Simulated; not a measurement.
## The substitutional impurity Si_Ca in CaO (Fm-3m) at charge −1

Aim: the structure, spin and electronic states of Si_Ca in CaO (Fm-3m) with charge −1. The model is a cell of 54 host atoms with 1 Ca taken out and 1 Si put in.

Method: plane-wave PAW DFT, r2SCAN; relaxation and single points of a defect supercell at fixed charge in a uniform background.

### 1. Set-up

The cell holds 54 atoms: 26 Ca, 27 O and 1 Si. Its edges and angles: a = 10.173 Å, b = 10.173 Å, c = 10.173 Å, α = 60.0°, β = 60.0°, γ = 60.0°. It derives from CaO (space group Fm-3m). Nearest the centre at fractional (0.667, 0.667, 0.333): Si51 at 0.00 Å, O28 at 2.40 Å, O44 at 2.40 Å, O32 at 2.40 Å, O34 at 2.40 Å, O46 at 2.40 Å, O50 at 2.40 Å, Ca21 at 3.39 Å. The cell carries charge −1.

Screening for the image-charge correction: ε∞ = 3.85, ε0 = 16.67, computed on the host (DFPT, PBEsol, on the r2SCAN cell), and a cell off the functional's own equilibrium shifts the ionic part.

The cell's shortest repeat is 10.2 Å.

The run is spin-polarised, with the moment locked to 1 μB.

### 2. Geometry, r2SCAN

Random displacements of about 0.05 Å break the site symmetry at the start, so that the relaxation can reach a distorted minimum if there is one. Forces are taken at one point at (¼, ¼, ¼). The cell holds 1 electron more than the neutral one, with a uniform background that keeps it neutral on the whole. The electron count is odd, so at least one spin is unpaired; this run locks the moment at 1 μB.

File qm1_M1.relax/input.yaml:

```yaml
crystal:
  lattice:
    - [0.0, 7.19307716, 7.19307716]
    - [7.19307716, 0.0, 7.19307716]
    - [7.19307716, 7.19307716, 0.0]
  atoms:
    - { symbol: Ca, position: [0.0, 0.0, 0.0] }
    - { symbol: O, position: [0.16666667, 0.16666667, 0.16666667] }
    - { symbol: Ca, position: [0.0, 0.0, 0.33333333] }
    - { symbol: O, position: [0.16666667, 0.16666667, 0.5] }
    - { symbol: Ca, position: [0.0, 0.0, 0.66666667] }
    - { symbol: O, position: [0.16666667, 0.16666667, 0.83333333] }
    - { symbol: Ca, position: [0.0, 0.33333333, 0.0] }
    - { symbol: O, position: [0.16666667, 0.5, 0.16666667] }
    - { symbol: Ca, position: [0.0, 0.33333333, 0.33333333] }
    - { symbol: O, position: [0.16666667, 0.5, 0.5] }
    - { symbol: Ca, position: [0.0, 0.33333333, 0.66666667] }
    - { symbol: O, position: [0.16666667, 0.5, 0.83333333] }
    - { symbol: Ca, position: [0.0, 0.66666667, 0.0] }
    - { symbol: O, position: [0.16666667, 0.83333333, 0.16666667] }
    - { symbol: Ca, position: [0.0, 0.66666667, 0.33333333] }
    - { symbol: O, position: [0.16666667, 0.83333333, 0.5] }
    - { symbol: Ca, position: [0.0, 0.66666667, 0.66666667] }
    - { symbol: O, position: [0.16666667, 0.83333333, 0.83333333] }
    - { symbol: Ca, position: [0.33333333, 0.0, 0.0] }
    - { symbol: O, position: [0.5, 0.16666667, 0.16666667] }
    - { symbol: Ca, position: [0.33333333, 0.0, 0.33333333] }
    - { symbol: O, position: [0.5, 0.16666667, 0.5] }
    - { symbol: Ca, position: [0.33333333, 0.0, 0.66666667] }
    - { symbol: O, position: [0.5, 0.16666667, 0.83333333] }
    - { symbol: Ca, position: [0.33333333, 0.33333333, 0.0] }
    - { symbol: O, position: [0.5, 0.5, 0.16666667] }
    - { symbol: Ca, position: [0.33333333, 0.33333333, 0.33333333] }
    - { symbol: O, position: [0.5, 0.5, 0.5] }
    - { symbol: Ca, position: [0.33333333, 0.33333333, 0.66666667] }
    - { symbol: O, position: [0.5, 0.5, 0.83333333] }
    - { symbol: Ca, position: [0.33333333, 0.66666667, 0.0] }
    - { symbol: O, position: [0.5, 0.83333333, 0.16666667] }
    - { symbol: Ca, position: [0.33333333, 0.66666667, 0.33333333] }
    - { symbol: O, position: [0.5, 0.83333333, 0.5] }
    - { symbol: Ca, position: [0.33333333, 0.66666667, 0.66666667] }
    - { symbol: O, position: [0.5, 0.83333333, 0.83333333] }
    - { symbol: Ca, position: [0.66666667, 0.0, 0.0] }
    - { symbol: O, position: [0.83333333, 0.16666667, 0.16666667] }
    - { symbol: Ca, position: [0.66666667, 0.0, 0.33333333] }
    - { symbol: O, position: [0.83333333, 0.16666667, 0.5] }
    - { symbol: Ca, position: [0.66666667, 0.0, 0.66666667] }
    - { symbol: O, position: [0.83333333, 0.16666667, 0.83333333] }
    - { symbol: Ca, position: [0.66666667, 0.33333333, 0.0] }
    - { symbol: O, position: [0.83333333, 0.5, 0.16666667] }
    - { symbol: Ca, position: [0.66666667, 0.33333333, 0.33333333] }
    - { symbol: O, position: [0.83333333, 0.5, 0.5] }
    - { symbol: Ca, position: [0.66666667, 0.33333333, 0.66666667] }
    - { symbol: O, position: [0.83333333, 0.5, 0.83333333] }
    - { symbol: Ca, position: [0.66666667, 0.66666667, 0.0] }
    - { symbol: O, position: [0.83333333, 0.83333333, 0.16666667] }
    - { symbol: Si, position: [0.66666667, 0.66666667, 0.33333333] }
    - { symbol: O, position: [0.83333333, 0.83333333, 0.5] }
    - { symbol: Ca, position: [0.66666667, 0.66666667, 0.66666667] }
    - { symbol: O, position: [0.83333333, 0.83333333, 0.83333333] }
  host:
    repeats: [3, 3, 3]
    atoms:
      - { symbol: Ca, position: [0.0, 0.0, 0.0] }
      - { symbol: O, position: [0.5, 0.5, 0.5] }
total_charge: -1
basis:
  ecutwfc: 500
  xc_grid: 2
hamiltonian:
  xc: r2scan
  pseudopotentials: { kind: paw, paw: { folder: soft_1 } }
kpoints:
  mp_grid: { grid: [1, 1, 1], shift: [0.25, 0.25, 0.25] }
magnetization:
  spin_polarized: true
  initial_magnetization: 1
  spin_locking: { lock_magnetization: hard }
scf:
  occupations: { method: fixed }
  max_iter: 100
output:
  forces: true
  charged_corrections:
    epsilon: 3.85
    static_epsilon: 16.67
    defect_position: [0.666667, 0.666667, 0.333333]
relax:
  f_tol: 0.02
  max_steps: 80
  random_displacement: { amplitude: 0.05, seed: 3763 }
checkpoint:
  write: "../qm1_M1.relax.run"
  compress: false
  write_wavefunctions: true
  write_every: 100000
```

Launch:

```sh
$ dft run input.yaml --threads 4 --pin off --max-ram 15073MiB --backend cpu --events-out ev --progress --plain --runs-dir out
```

Numbers of over 12 decimals in the logs are rounded to 6 here.

What it wrote:

```text
[... repeated set-up lines and file paths are left out, and long positions are rounded to six places ...]
Warning: This run holds its total moment fixed (magnetization.spin_locking.lock_magnetization: hard) and mixes its density by anderson or broyden (scf.mixing.algorithm, typed or taken by auto). [...]
Engine: dft, aarch64-unknown-linux-gnu
Pseudopotentials: kind: paw
Pseudopotential: Ca, paw, valence charge 10, recommended cutoff 500 eV (meta_gga), soft_1/Ca.paw
Pseudopotential: O, paw, valence charge 6, recommended cutoff 500 eV (meta_gga), soft_1/O.paw
Pseudopotential: Si, paw, valence charge 4, recommended cutoff 500 eV (meta_gga), soft_1/Si.paw
Functional definition: r2SCAN
  parameter k0 = 0.174
  parameter k1 = 0.065
  parameter a1 = 4.9479
  exchange = r2scan_x(k0 = k0, k1 = k1, a1 = a1)
  correlation = r2scan_c
Crystal: 54 atoms, lattice volume = 744.345 Å³
Basis set: ecut = 500 eV, 18883 PW (Γ), exchange–correlation on 150×150×150 points (8 copies of the dense FFT grid, shifted against one another)
Bands: 268, of which v1, the nominal top of the filled ones, is band 214 counted from 1 (213 counted from 0)
Symmetry: 1 space group operations
k-points: 1
Non-local potential: Ca, projectors of the file, l = 0: 3, l = 1: 2, l = 2: 2
Non-local potential: O, projectors of the file, l = 0: 2, l = 1: 2, l = 2: 1
Non-local potential: Si, projectors of the file, l = 0: 2, l = 1: 2, l = 2: 1
PAW form: soft (Blöchl's): semilocal exchange-correlation on the pseudo side does not see the compensation charge
PAW frozen core: Ca, regenerated for the run's functional (the file was generated under x = pbe(κ = 0.804, μ = 0.219515), c = pbe(β = 0.066725))
PAW frozen core: O, regenerated for the run's functional (the file was generated under x = pbe(κ = 0.804, μ = 0.219515), c = pbe(β = 0.066725))
PAW frozen core: Si, regenerated for the run's functional (the file was generated under x = pbe(κ = 0.804, μ = 0.219515), c = pbe(β = 0.066725))
PAW one-centre angular grid: Ca, 302 points (default); XC on 160 Gauss nodes
PAW one-centre angular grid: O, 302 points (default); XC on 160 Gauss nodes
PAW one-centre angular grid: Si, 302 points (default); XC on 160 Gauss nodes
Initial density: superposition of atomic densities (chi_scale 0.1, normalization cell, long waves kept (reshape's long-wave potential 0.28 eV rms))
Starting moments: Σ|m| = 1 μB on 54 of 54 sites
Initial wavefunctions: pseudopotential atomic-orbital guess
Functional: x = r2scan, c = r2scan; τ floored in thin density (d = 2e-4 eV/Å³)
SCF iter   1: F=—  HF=-63449.406043 eV  |F-HF|=—  |Δ(HF+E_count)|=         —  Δρ=4.89e-2 (↑4.89e-2 ↓4.80e-2)  dr2=9.77e1  dr2_τ=4.03e-1  dr2_m=1.03e-2  M=1.000 μB ∫|m|=1.012 μB  β_m=1.20  ethr=3.10e-3  ⟨swp⟩=13.0  Hψ=3476  notcnv=0  defer=102
preconditioner: auto → Resta (q_TF=auto, 2.487 Å⁻¹)  ε∞=3.1  [insulator: Δε(μ)=0.015 eV  Ē_g=18.041 eV  n_scr=180 (ndim 8)  ℏωp=26.4 eV  f_vac=0.000  ε∞_Penn≈3.1]
spin=Collinear: Resta preconditioning applied to the charge; magnetization (m = ρ↑ − ρ↓) channel mixes plain (no charge-response kernel on spin).
SCF iter   2: F=—  HF=-63438.564652 eV  |F-HF|=—  |Δ(HF+E_count)|=    1.08e1  Δρ=1.85e-2 (↑1.85e-2 ↓1.85e-2)  dr2=1.25e1  dr2_τ=2.99e-1  dr2_m=1.07e-3  M=1.000 μB ∫|m|=1.057 μB  β_m=1.20  ethr=3.10e-3  ⟨swp⟩=5.0  Hψ=1262  notcnv=0  defer=103  κ⁻¹=1.0e0(r=1)
SCF iter   3: F=—  HF=-63437.785473 eV  |F-HF|=—  |Δ(HF+E_count)|=   7.79e-1  Δρ=1.20e-2 (↑1.20e-2 ↓1.20e-2)  dr2=5.35e0  dr2_τ=5.52e-2  dr2_m=1.95e-4  M=1.000 μB ∫|m|=1.076 μB  β_m=1.20  ethr=2.92e-3  ⟨swp⟩=2.0  Hψ=586  notcnv=0  defer=100  κ⁻¹=2.7e-2(r=2)
SCF iter   4: F=—  HF=-63438.722055 eV  |F-HF|=—  |Δ(HF+E_count)|=   9.37e-1  Δρ=5.62e-3 (↑5.59e-3 ↓5.62e-3)  dr2=9.17e-1  dr2_τ=1.13e-2  dr2_m=3.17e-4  M=1.000 μB ∫|m|=1.112 μB  β_m=1.20  ethr=1.25e-3  ⟨swp⟩=4.5  Hψ=1053  notcnv=0  defer=105  κ⁻¹=5.3e-3(r=3)
SCF iter   5: F=—  HF=-63438.989686 eV  |F-HF|=—  |Δ(HF+E_count)|=   2.68e-1  Δρ=2.95e-3 (↑2.95e-3 ↓2.89e-3)  dr2=1.93e-1  dr2_τ=4.13e-3  dr2_m=2.26e-4  M=1.000 μB ∫|m|=1.122 μB  β_m=1.20  ethr=2.15e-4  ⟨swp⟩=4.5  Hψ=899  notcnv=0  defer=104  κ⁻¹=1.2e-3(r=4)
SCF iter   6: F=—  HF=-63439.028149 eV  |F-HF|=—  |Δ(HF+E_count)|=   3.85e-2  Δρ=1.65e-3 (↑1.65e-3 ↓1.63e-3)  dr2=6.11e-2  dr2_τ=1.09e-3  dr2_m=9.41e-5  M=1.000 μB ∫|m|=1.120 μB  β_m=1.20  ethr=4.51e-5  ⟨swp⟩=2.5  Hψ=594  notcnv=0  defer=105  κ⁻¹=2.5e-4(r=5)
SCF iter   7: F=—  HF=-63439.043496 eV  |F-HF|=—  |Δ(HF+E_count)|=   1.53e-2  Δρ=4.75e-4 (↑4.75e-4 ↓4.69e-4)  dr2=6.67e-3  dr2_τ=6.76e-5  dr2_m=5.45e-5  M=1.000 μB ∫|m|=1.124 μB  β_m=1.20  ethr=1.43e-5  ⟨swp⟩=4.5  Hψ=621  notcnv=0  defer=105  κ⁻¹=1.8e-5(r=6)
SCF iter   8: F=—  HF=-63439.046787 eV  |F-HF|=—  |Δ(HF+E_count)|=   3.29e-3  Δρ=3.23e-4 (↑3.23e-4 ↓2.92e-4)  dr2=2.92e-3  dr2_τ=2.86e-5  dr2_m=2.09e-5  M=1.000 μB ∫|m|=1.123 μB  β_m=1.20  ethr=1.56e-6  ⟨swp⟩=2.5  Hψ=706  notcnv=0  defer=105  κ⁻¹=1.0e-5(r=7)
SCF iter   9: F=—  HF=-63439.047602 eV  |F-HF|=—  |Δ(HF+E_count)|=   8.15e-4  Δρ=1.24e-4 (↑1.08e-4 ↓1.24e-4)  dr2=4.20e-4  dr2_τ=4.54e-6  dr2_m=6.96e-6  M=1.000 μB ∫|m|=1.123 μB  β_m=1.20  ethr=6.83e-7  ⟨swp⟩=2.0  Hψ=873  notcnv=0  defer=105  κ⁻¹=2.9e-6(r=8)
SCF iter  10: F=—  HF=-63439.047716 eV  |F-HF|=—  |Δ(HF+E_count)|=   1.14e-4  Δρ=6.28e-5 (↑6.28e-5 ↓6.13e-5)  dr2=1.09e-4  dr2_τ=1.22e-6  dr2_m=1.60e-6  M=1.000 μB ∫|m|=1.122 μB  β_m=1.20  ethr=9.84e-8  ⟨swp⟩=2.5  Hψ=608  notcnv=0  defer=105  κ⁻¹=1.3e-5(r=8)
SCF iter  11: F=—  HF=-63439.047740 eV  |F-HF|=—  |Δ(HF+E_count)|=   2.43e-5  Δρ=3.83e-5 (↑3.83e-5 ↓3.54e-5)  dr2=4.27e-5  dr2_τ=3.25e-7  dr2_m=1.69e-7  M=1.000 μB ∫|m|=1.122 μB  β_m=1.20  ethr=2.55e-8  ⟨swp⟩=3.0  Hψ=953  notcnv=0  defer=105  κ⁻¹=2.6e-6(r=8)
SCF iter  12: F=—  HF=-63439.047749 eV  |F-HF|=—  |Δ(HF+E_count)|=   8.75e-6  Δρ=2.33e-5 (↑2.33e-5 ↓2.04e-5)  dr2=1.63e-5  dr2_τ=1.11e-7  dr2_m=2.79e-7  M=1.000 μB ∫|m|=1.122 μB  β_m=1.20  ethr=1.00e-8  ⟨swp⟩=2.0  Hψ=738  notcnv=0  defer=105  κ⁻¹=7.4e-6(r=8)
SCF iter  13: F=—  HF=-63439.047755 eV  |F-HF|=—  |Δ(HF+E_count)|=   5.84e-6  Δρ=1.77e-5 (↑1.77e-5 ↓1.15e-5)  dr2=6.87e-6  dr2_τ=5.64e-8  dr2_m=1.92e-7  M=1.000 μB ∫|m|=1.122 μB  β_m=1.20  ethr=2.34e-9  ⟨swp⟩=4.5  Hψ=1401  notcnv=0  κ⁻¹=1.0e-5(r=8)
SCF iter  14: F=—  HF=-63439.047756 eV  |F-HF|=—  |Δ(HF+E_count)|=   1.36e-6  Δρ=1.53e-5 (↑1.53e-5 ↓1.10e-5)  dr2=5.40e-6  dr2_τ=4.55e-8  dr2_m=8.49e-8  M=1.000 μB ∫|m|=1.122 μB  β_m=1.20  ethr=1.61e-9  ⟨swp⟩=3.5  Hψ=1346  notcnv=0  κ⁻¹=5.5e-6(r=8)
[...]
relax step  15: F+E_penalty+E_count = -63440.69390333 eV  Δ(F+E_penalty+E_count) = -1.206e-5 eV  max|allowed force component| = 4.528e-2 eV/Å  Δτ_max = 0.0000 Å  (7 SCF iters, accepted)
relax step  16: F+E_penalty+E_count = -63440.69458179 eV  Δ(F+E_penalty+E_count) = -6.785e-4 eV  max|allowed force component| = 2.333e-2 eV/Å  Δτ_max = 0.0104 Å  (7 SCF iters, accepted)
SCF iter   1: F=—  HF=-63440.693025 eV  |F-HF|=—  |Δ(HF+E_count)|=         —  Δρ=7.06e-5 (↑7.06e-5 ↓7.01e-5)  dr2=1.45e-4  dr2_τ=3.38e-4  dr2_m=2.02e-7  M=1.000 μB ∫|m|=1.123 μB  β_m=1.20  ethr=2.34e-7  ⟨swp⟩=5.0  Hψ=1298  notcnv=0  defer=104
SCF iter   2: F=—  HF=-63440.693390 eV  |F-HF|=—  |Δ(HF+E_count)|=   3.64e-4  Δρ=4.29e-5 (↑4.28e-5 ↓4.29e-5)  dr2=5.35e-5  dr2_τ=9.72e-7  dr2_m=1.15e-8  M=1.000 μB ∫|m|=1.123 μB  β_m=1.20  ethr=3.39e-8  ⟨swp⟩=2.0  Hψ=999  notcnv=0  defer=104  κ⁻¹=1.0e0(r=1)
SCF iter   3: F=—  HF=-63440.694810 eV  |F-HF|=—  |Δ(HF+E_count)|=   1.42e-3  Δρ=2.40e-5 (↑2.40e-5 ↓2.39e-5)  dr2=1.46e-5  dr2_τ=2.61e-7  dr2_m=2.14e-9  M=1.000 μB ∫|m|=1.123 μB  β_m=1.20  ethr=1.25e-8  ⟨swp⟩=2.0  Hψ=743  notcnv=0  defer=94  κ⁻¹=3.6e-2(r=2)
SCF iter   4: F=—  HF=-63440.694809 eV  |F-HF|=—  |Δ(HF+E_count)|=   9.49e-7  Δρ=9.25e-6 (↑9.19e-6 ↓9.25e-6)  dr2=1.56e-6  dr2_τ=4.50e-8  dr2_m=6.70e-10  M=1.000 μB ∫|m|=1.123 μB  β_m=1.20  ethr=3.43e-9  ⟨swp⟩=2.0  Hψ=817  notcnv=0  defer=94  κ⁻¹=1.8e-3(r=3)
SCF iter   5: F=—  HF=-63440.694809 eV  |F-HF|=—  |Δ(HF+E_count)|=   1.69e-7  Δρ=3.99e-6 (↑3.99e-6 ↓3.99e-6)  dr2=2.98e-7  dr2_τ=8.47e-9  dr2_m=2.97e-10  M=1.000 μB ∫|m|=1.123 μB  β_m=1.20  ethr=3.65e-10  ⟨swp⟩=2.0  Hψ=661  notcnv=0  defer=94  κ⁻¹=1.9e-4(r=4)
SCF iter   6: F=-63440.694809 eV  HF=-63440.694809 eV  |F-HF|=6.01e-9  |Δ(HF+E_count)|=   1.46e-8  Δρ=1.08e-6 (↑1.03e-6 ↓1.08e-6)  dr2=2.49e-8  dr2_τ=7.80e-10  dr2_m=4.25e-10  M=1.000 μB ∫|m|=1.123 μB  ethr=2.34e-11  ⟨swp⟩=3.0  Hψ=1398  notcnv=0
SCF 17 converged in 6 iterations: F = -63440.694809 eV  dr2 = 2.49e-8
relax step  17: F+E_penalty+E_count = -63440.69480923 eV  Δ(F+E_penalty+E_count) = -2.274e-4 eV  max|allowed force component| = 2.245e-3 eV/Å  Δτ_max = 0.0020 Å  (6 SCF iters, accepted)
NSCF: frozen V_eff on 1 k-points
the band table was solved once a step of the walk had ended and its energy, with any forces and stress, was formed, with the checks that follow a solve (2435 applications of the Hamiltonian). They found nothing against the state; [...]
iter 1 solved again at ethr=5.84e-12 eV; its pass at ethr=3.10e-3 eV (dr2=2.49e-8 eV) is discarded
SCF iter   1: F=—  HF=-63440.694809 eV  |F-HF|=—  |Δ(HF+E_count)|=         —  Δρ=1.08e-6 (↑1.03e-6 ↓1.08e-6)  dr2=2.49e-8  dr2_τ=7.80e-10  dr2_m=4.24e-10  M=1.000 μB ∫|m|=1.123 μB  β_m=1.20  ethr=5.84e-12  ⟨swp⟩=1.0  Hψ=1494  notcnv=0
SCF iter   2: F=-63440.694809 eV  HF=-63440.694809 eV  |F-HF|=5.10e-9  |Δ(HF+E_count)|=   4.47e-9  Δρ=7.72e-7 (↑7.72e-7 ↓7.67e-7)  dr2=1.41e-8  dr2_τ=3.28e-10  dr2_m=2.09e-11  M=1.000 μB ∫|m|=1.123 μB  ethr=5.84e-12  ⟨swp⟩=2.0  Hψ=971  notcnv=0
SCF 18 converged in 2 iterations: F = -63440.694809 eV  dr2 = 1.41e-8
NSCF: frozen V_eff on 1 k-points
the band table was solved once a step of the walk had ended and its energy, with any forces and stress, was formed, with the checks that follow a solve (1748 applications of the Hamiltonian). They found nothing against the state; [...]
SCF converged after 2 iterations
Stability not checked: this state was not tested for a lower state beside it, because the mixer in use, unlike msr1, does not test its closes by its own steps (another_mixer; see scf.mixing.algorithm and scf.lower_state_search)
Magnetization: 1.0000 μB (214.0000 up, 213.0000 down)
Absolute magnetization: 1.1247 μB (∫|ρ↑−ρ↓|, with the PAW one-centre terms)
Spin contamination: 0.0004 ħ² per cell (⟨S²⟩ above its minimum at these occupations)
Per-site moments (μB) at R_I (Å): [(0.00965083, 0.898851), (-0.00105229, 0.989303), (0.018459, 0.988275), [... 51 left out ...]
Free energy (F): -63440.694809 eV
Harris-Foulkes:  -63440.694809 eV  (|F-HF|=5.10e-9)
Internal energy: -63440.694809 eV  (E = F + TS)
E sigma→0 (E₀):  -63440.694809 eV
Fermi energy:    11.988146 (↑ 11.988146, ↓ 9.950447) eV
--- Per-component energies (eV) ---
  E_band       = -2963.787914
  E_kinetic    = 11331.914381
  E_local      = -23957.545657  (includes V_loc(G=0)·N_el)
  E_nonlocal   = 3750.144611
  E_hartree    = 8026.271833
  E_xc         = -5338.693034
  E_vxc        = -7579.839487  (∫ρ·V_xc dr)
  E_paw        = -27615.402719  (= ΣΔE_a)
  E_vpaw       = -3026.010355  (= ΣTr[D̂ρ^β])
  E_aug_tail   = 0.007225  (compensation charges beyond the density's cutoff)
  E_vtau       = 464.997922  (kinetic-family band-sum trace: ∫τ·v_τ [+ j·A + Jᵃ·Aᵃ] dr)
  E_ewald      = -29630.715302
  E_core_change = -6.676147  (= ΣΔE_core)
  E_smearing   = -0.000000  (= −TS)
  E_closure    = 0.000000  (closes the sum)
  E_deformation_potential = -19.074041  (in the stress; not in F)
  Σ components = -63440.694809   (vs F -63440.694809, Δ=0.00e0)
--- Forces (eV/Å), atoms counted from 1 ---
  atom   1  Ca     0.00053209     0.00046468    -0.00083735
  atom   2  O     -0.00067170    -0.00049300    -0.00024355
  [... 25 atoms left out ...]
  atom  28  O      0.00013851     0.00033259    -0.00191181
  [... 3 atoms left out ...]
  atom  32  O      0.00060190    -0.00173354     0.00033649
  atom  33  Ca    -0.00037723    -0.00053339    -0.00059587
  atom  34  O      0.00201798     0.00047253     0.00066559
  atom  35  Ca    -0.00039444    -0.00091754    -0.00077221
  [... 8 atoms left out ...]
  atom  44  O     -0.00192290     0.00058845     0.00016305
  atom  45  Ca    -0.00021715    -0.00021416    -0.00071330
  atom  46  O      0.00048678     0.00214131     0.00048204
  [... 3 atoms left out ...]
  atom  50  O      0.00033956     0.00051494     0.00208097
  atom  51  Si     0.00060546     0.00029643     0.00071607
  [... 3 atoms left out ...]
  max |Σ_I F_I| component: 8.67e-3 eV/Å
--- Charged-cell corrections in eV (Makov–Payne, q = -1.000 e, ε = 16.670) ---
  F (periodic)     = -63440.694809  (uncorrected; the corrections below are reported, never added to it)
  E_corr1          = +0.137647  (monopole, q²α_M/2εL)
  F Makov-Payne    = -63440.557162  (F + E_corr1; no measured alignment; for a localised charge, not one spread in a band: unchecked)
  no potential alignment in this run, which stands beside a crystal: run the host's input off dft write-host-input, and read the two finished runs by dft place-levels (neither reads a slab, a wire or a sheet, whose cell leaves a vacuum)
--- Band table (eV) ---
  k-point 0 ↑: bands = ["-31.9516", "-31.9217", "-31.9213", "-31.7365", [... 260 left out ...] "15.6466", "15.6904", "15.7310", "15.7659"]
  k-point 0 ↓: bands = ["-31.9293", "-31.8994", "-31.8990", "-31.7146", [... 260 left out ...] "15.6794", "15.7215", "15.7761", "15.7994"]
--- Relaxed structure (17 steps of the walk, 14 accepted, 0 SCFs on fresh bases) ---
  F+E_penalty+E_count = -63440.69480923 eV   max|allowed force component| = 2.245e-3 eV/Å
  atoms:
    - { symbol: Ca, position: [0.006022, 0.006055, -0.004283] }
    - { symbol: O, position: [0.166795, 0.166842, 0.168737] }
    [... 25 atoms left out ...]
    - { symbol: O, position: [0.520656, 0.520697, 0.462214] }
    [... 3 atoms left out ...]
    - { symbol: O, position: [0.520655, 0.796614, 0.186276] }
    - { symbol: Ca, position: [0.324950, 0.664945, 0.330550] }
    - { symbol: O, position: [0.476594, 0.854634, 0.520213] }
    - { symbol: Ca, position: [0.335072, 0.675876, 0.662019] }
    [... 8 atoms left out ...]
    - { symbol: O, position: [0.796579, 0.520691, 0.186277] }
    - { symbol: Ca, position: [0.664908, 0.324988, 0.330551] }
    - { symbol: O, position: [0.854596, 0.476631, 0.520215] }
    [... 3 atoms left out ...]
    - { symbol: O, position: [0.854587, 0.854636, 0.142206] }
    - { symbol: Si, position: [0.646437, 0.646471, 0.312061] }
    [... 3 atoms left out ...]
```

Run time: 9.8 min. Hardware: 4 threads of Arm Neoverse V2, shared host; peak memory 3.2 GiB; 38 min of CPU time.

The steps of the relaxation:

```tsv
step	energy less that of the first step (eV)	largest force component (eV/Å)
1	0.0000	0.7185
2	0.1422	0.9185
3	-0.5160	0.3899
4	-0.6172	0.6272
5	-0.8405	0.9371
6	-0.6213	5.6463
7	-1.0362	0.9530
8	-1.1799	0.4488
9	-1.3822	0.9160
10	-1.4896	0.2300
11	-1.4661	0.7275
12	-1.5351	0.2499
13	-1.5932	0.3753
14	-1.6461	0.0446
15	-1.6461	0.0453
16	-1.6468	0.0233
17	-1.6471	0.0022
```

Relaxation steps 2, 6, 11 were tried and not accepted.

The atoms that moved most (Å, from the sites as typed, ahead of the random displacement, the mean shift of all atoms taken out):

```tsv
atom	dx	dy	dz	length
Si51	-0.296	-0.296	-0.296	0.512
O32	-0.121	0.292	-0.121	0.338
O44	0.292	-0.121	-0.121	0.338
O28	-0.120	-0.120	0.292	0.338
O46	-0.020	0.301	-0.020	0.302
O34	0.301	-0.020	-0.020	0.302
O50	-0.020	-0.020	0.301	0.302
Ca15	-0.007	-0.096	-0.096	0.136
```

The largest force component ends at 0.0022 eV/Å, within the tolerance of 0.02 eV/Å. The energy fell by 1.65 eV, counted from the randomly displaced start.

Neighbours of Si51 at the end:

```tsv
atom	distance (Å)
O28	1.826
O44	1.826
O32	1.826
O50	3.020
O46	3.020
O34	3.020
Ca45	3.094
Ca33	3.094
Ca49	3.094
```

Among the atoms that came to bonding distance: O28–Si51 1.83 Å (from 2.40); O32–Si51 1.83 Å (from 2.40); O44–Si51 1.83 Å (from 2.40).

(Part 1 of 2 ends here.)

[Logs are printed without paths, hosts, clocks, repeated set-up lines and the standing remarks that a program may print on its own settings, such as how far it seeks lower states.]

[Hosts, paths, dates, database ids (printed as entryN), source tags and the programs' standing remarks are cut or masked in the printed files.]

[A defect's name tells the site on which it was built; relaxed atoms can leave that site.]

[For some hosts the program warned that the k-mesh of the response run may be too coarse for force constants and the static dielectric constant; such warnings are not shown here.]
